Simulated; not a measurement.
Entries from a set of simulations; values are calculated unless marked as measured.

**Structural relaxation of glassy 59P2O5-36K2O-5BeO (mol %) (117 atoms)**

The cell holds 117 atoms: 26 P, 16 K, 1 Be and 74 O. Its edges and angles: a = 12.116 Å, b = 12.116 Å, c = 12.116 Å, α = 90.0°, β = 90.0°, γ = 90.0°. 117 atoms (26 P, 16 K, 1 Be, 74 O) placed at random at 2.47 g/cm^3, melted at 4000 K for 10 ps at fixed volume with the Morse and Coulomb pair potential with partial charges (Pedone, Malavasi, Menziani, Cormack and Segre, J. Phys. Chem. B 110, 11780 (2006)). Quenched from 4000 K to 300 K at 50 K/ps and fixed volume, held 10 ps at zero pressure.; then relaxed.

- method: Kohn-Sham DFT, revPBE, PAW (set soft_2), plane waves
- program: unnamed code
- settings of one run: cutoff 420 eV, 1×1×1 k-mesh, Fermi-Dirac occupations, smearing width 0.05 eV, threads 4, repeats 1×1×1
- cost: 3 runs, 22 min in all on 4 threads of Arm Neoverse V2, shared host (the runs of this entry)
- notes: One k-point samples the zone, so gaps and level spacings can miss the band edges. The program’s warnings: xc potential rough in thin density. Counting bonds to P alone, not to Be, 42 % of the oxygens join two of these atoms and 58 % one. Between filled and empty levels lie 3.80 eV (at Γ alone); a semilocal functional tends to put such gaps too low. In a disordered cell it changes from sample to sample, and tail or defect levels can set it. Only the Γ point is sampled, in a cell whose shortest periodic width is 12 Å.
- energy change in the relaxation: -213.4 meV/atom
- r.m.s. displacement: 1.367 Å
- largest displacement: 3.725 Å
- free energy per atom: -740.1952 eV/atom
- pressure: 3.031 GPa
- r.m.s. force component: 0.00992 eV/Å
- spacing of highest filled and lowest empty level: 3.799 eV
- wall time of the 3 DFT runs: 22 min

Relaxation lowers the energy by 213 meV/atom and moves atoms by 1.4 Å r.m.s.; the r.m.s. force component goes from 1.6 to 0.0099 eV/Å, the pressure goes from 6.2 to 3.0 GPa, and the gap from 1.21 to 3.80 eV. From the first step to the last the energy fell by 24.974 eV, and the largest move was 3.72 Å (K34, with 1 other atom within 2 % of it).

[Hosts, paths, dates, database ids (printed as entryN), source tags and the programs' standing remarks are cut or masked in the printed files.]
